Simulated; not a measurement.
# The vacancy V_Cl in ThCl4 (I4_1/amd) at charge −1, part 2 of 2

Wanted: the geometry of V_Cl at charge −1 in ThCl4 (I4_1/amd), and the states that it brings. We take a cell of 80 host atoms with 1 Cl taken out.

Plane-wave PAW DFT, PBEsol; relaxation and single points of a defect supercell at fixed charge in a uniform background.

So far: The structure; Relaxation, PBEsol.

## Step 3: Single point on the relaxed structure

Level of this step: plane-wave PAW DFT, PBEsol; single point of a supercell at fixed charge in a uniform background; PAW set soft_1.

The energy is taken again at one point at (¼, ¼, ¼), on the same structure. This run also reports how far each state near the gap is spread.

The sampling is now one point at (¼, ¼, ¼).

qm1.semi/input.yaml

```yaml
crystal:
  checkpoint: "../qm1.relax.run"
  host: checkpoint
total_charge: -1
basis:
  ecutwfc: 420
  xc_grid: 2
hamiltonian:
  xc: pbesol
  pseudopotentials: { kind: paw, paw: { folder: soft_1 }, xc_functional: pbe }
kpoints:
  mp_grid: { grid: [1, 1, 1], shift: [0.25, 0.25, 0.25] }
scf:
  occupations: { method: fixed }
  max_iter: 80
output:
  forces: true
  charged_corrections:
    epsilon: [4.05, 4.05, 3.65]
    static_epsilon: [11.69, 11.69, 6.61]
    defect_position: [0.620686, 0.46344, 0.657247]
  eigenvalues: true
  eigenstates: { localisation: true }
  populations: true
checkpoint:
  read: "../qm1.relax.run"
  write: "../qm1.semi.run"
  compress: false
  write_wavefunctions: false
  write_every: 100000
```

Launch:

```console
$ dft run input.yaml --threads 4 --pin off --max-ram 17899MiB --backend cpu --events-out ev --progress --plain --runs-dir out
```

Numbers of over 12 decimals in the logs are rounded to 6 here.

What it wrote:

```text
[...]
crystal.checkpoint: the structure is that of <dir>, a `relax` run, at its step 8: its result, under pbesol at a charge of -1 e; 79 atoms read, 0 with a starting moment; crystal.structure_sha256 for this input is
Th: projections on atomic orbitals take those of the free atom [Xe 4f14 5d10] 5f0 6s2 6p6 6d2 7s2, of charge +0.00 (hamiltonian.pseudopotentials.projection_atoms); [...]
[...]
Crystal: 79 atoms, lattice volume = 2140.224 Å³
Basis set: ecut = 420 eV, 41909 PW (Γ), exchange–correlation on 192×192×192 points (8 copies of the dense FFT grid, shifted against one another)
Bands: 396, of which v1, the nominal top of the filled ones, is band 317 counted from 1 (316 counted from 0)
Symmetry: 1 space group operations
[...]
k-points: 1
[...]
Stability of the state it starts from, as read at its close in the unpolarized treatment: not read negative (Ritz values of 1 − χ₀K, real part plus size of imaginary part, from 0.97 to 1.1, by its mixing steps under no symmetry)
[...]
SCF iter  17: F=-275978.896908 eV  HF=-275978.896908 eV  |F-HF|=1.43e-8  |Δ(HF+E_count)|=   3.64e-8  Δρ=8.00e-7  dr2=3.92e-8  ethr=1.58e-11  ⟨swp⟩=6.0  Hψ=1037  notcnv=0
SCF 1 converged in 17 iterations: F = -275978.896908 eV  dr2 = 3.92e-8
[...]
SCF converged after 17 iterations
Free energy (F): -275978.896908 eV
[...]
Internal energy: -275978.896908 eV  (E = F + TS)
E sigma→0 (E₀):  -275978.896908 eV
Fermi energy:    7.915014 eV
[...]
--- Forces (eV/Å), atoms counted from 1 ---
  atom   1  Th    -0.02401440    -0.02007092    -0.01433946
  atom   2  Th    -0.00591093     0.04208617    -0.00559701
  [... 7 atoms left out ...]
  atom  10  Cl     0.02816735    -0.00483018    -0.00693190
  [... 3 atoms left out ...]
  atom  14  Cl    -0.02838382    -0.00480177    -0.00734052
  [... 38 atoms left out ...]
  atom  53  Cl    -0.02804604    -0.00385063    -0.00140377
  atom  54  Cl     0.02155363    -0.00173358    -0.00463162
  [... 2 atoms left out ...]
  atom  57  Cl    -0.02268697    -0.00168532    -0.00528937
  atom  58  Cl     0.00066969     0.00089347    -0.02150850
  [... 11 atoms left out ...]
  atom  70  Th     0.00065088     0.00095001     0.06076675
  atom  71  Th    -0.00213755    -0.07246913     0.01481519
  [... 3 atoms left out ...]
  atom  75  Cl    -0.00069452     0.02270824     0.01867534
  [... 3 atoms left out ...]
  atom  79  Cl     0.02766409    -0.00320177     0.00004674
  max |Σ_I F_I| component: 1.28e-4 eV/Å
[...]
F Makov-Payne    = n/a  (the rows are of the electrons' constant alone; dft place-levels tells what screens the charge)
[...]
--- Band table (eV) ---
[...]
--- Löwdin populations: 79 sites ---
  site symbol       q [e]
     0     Th     11.2894
     1     Th     11.2913
  [... 7 atoms left out ...]
     9     Cl      7.1578
  [... 3 atoms left out ...]
    13     Cl      7.1577
  [... 38 atoms left out ...]
    52     Cl      7.1631
    53     Cl      7.1701
  [... 2 atoms left out ...]
    56     Cl      7.1701
    57     Cl      7.1677
  [... 11 atoms left out ...]
    69     Th     11.3823
    70     Th     11.3342
  [... 3 atoms left out ...]
    74     Cl      7.1238
  [... 3 atoms left out ...]
    78     Cl      7.1633
  spilling = 0.003297 (of n_electrons = 634.000000)
```

Run time: 88 s. Hardware: 4 threads of Arm Neoverse V2, shared host; peak memory 4.2 GiB.

Under PBEsol at one point at (¼, ¼, ¼) the largest force component on this structure is 0.07 eV/Å.

From eigenstates.tsv, first k-point; energies on the run's zero. The participation number counts the atoms that a state is spread over, of 79; bands count from 0.

```tsv
spin	band	energy (eV)	occupation	participation	largest share on	share
both	311	3.679	2.00	27.9	Cl16	0.10
both	312	3.770	2.00	44.1	Cl65	0.05
both	313	3.792	2.00	49.2	Cl68	0.04
both	314	3.805	2.00	46.3	Cl56	0.04
both	315	3.825	2.00	40.2	Cl16	0.06
both	316	7.915	2.00	15.1	Th71	0.17
both	317	7.950	0.00	12.5	Th41	0.16
both	318	7.956	0.00	11.3	Th12	0.18
both	319	7.959	0.00	13.7	Th11	0.17
both	320	7.966	0.00	18.0	Th12	0.10
both	321	7.966	0.00	14.6	Th22	0.14
```

Under PBEsol at one point at (¼, ¼, ¼), the highest filled state is spread over 15 of 79 atoms, and the lowest empty one, 0.04 eV above it, is spread over 13 of 79 atoms.

Valence electrons by atom (Löwdin), nearest atoms first, with the excess over far atoms of the same element, which can also hold differences between inequivalent host sites (the log counts sites from 0):

```tsv
atom	distance from the centre (Å)	electrons	excess
Th71	2.71	11.334	0.052
Cl75	2.90	7.124	-0.040
Cl58	3.03	7.168	0.004
Th70	3.04	11.382	0.100
Cl57	3.34	7.170	0.006
Cl54	3.34	7.170	0.006
Cl14	3.44	7.158	-0.006
Cl10	3.46	7.158	-0.006
```

From the caveats of place-levels on the PBEsol run of this state at one point at (¼, ¼, ¼), each cut to its opening words:

- charge −1: how wide its charge is, is not read beside other atoms or cores, and a band state would take no correction
- charge −1: a band-filling correction moves a carrier to the host's band edge, which changes its energy by -0.166 eV
- charge −1: its displacements don't fall off away from the defect: farther atoms stand 0.018 Å off the host's places

## Step 4: What came out

```json
{
  "charge": "−1",
  "total moment": "none, the run has no spin polarisation",
  "energy gained in the first finished relaxation of this state as set up": "0.72 eV, from the randomly displaced start",
  "largest displacement from the ideal sites": "0.27 Å",
  "atoms nearest to the centre": "Th 2.71, Cl 2.90, Cl 3.03, Th 3.04, Cl 3.34, Cl 3.34 Å",
  "highest filled state at the first k-point": "spread over 15 of 79 atoms",
  "lowest empty state at the first k-point": "0.04 eV above it, spread over 13 of 79 atoms"
}
```

At charge −1 the cell relaxes by 0.72 eV from its start (a figure that depends in part on that start) in its first finished relaxation; after the last one (PBEsol) atoms stand up to 0.27 Å from the ideal sites; at the first k-point the highest filled state is spread over 15 of 79 atoms and the lowest empty one lies 0.04 eV above it. place-levels (PBEsol) holds charge −1 at 0 μB, and puts (0/−1) at 3.81 eV (with band filling) above the valence top, with a gap of 3.73 eV. The energy fell by 0.717 eV from the randomly displaced start; against the sites as typed, Cl75 ends farthest off, by 0.27 Å, once the mean shift is taken out. Under PBEsol at one point at (¼, ¼, ¼), the place-levels run that reads this state adds a band-filling term of -0.17 eV, which it does where it finds carriers beyond a band edge of the host. Filled and empty levels lie under 1 eV apart, and no spin-polarised run was made, so a triplet could lie lower. What this leaves open: one k-point off the zone centre stands for the whole zone; PBEsol makes the gap too small and tends to spread out bound carriers; spin–orbit coupling, which can matter with heavy atoms, is left out.

[Logs are printed without paths, hosts, clocks, repeated set-up lines and the standing remarks that a program may print on its own settings, such as how far it seeks lower states.]

[Hosts, paths, dates, database ids (printed as entryN), source tags and the programs' standing remarks are cut or masked in the printed files.]

[A defect's name tells the site on which it was built; relaxed atoms can leave that site.]

[For some hosts the program warned that the k-mesh of the response run may be too coarse for force constants and the static dielectric constant; such warnings are not shown here.]
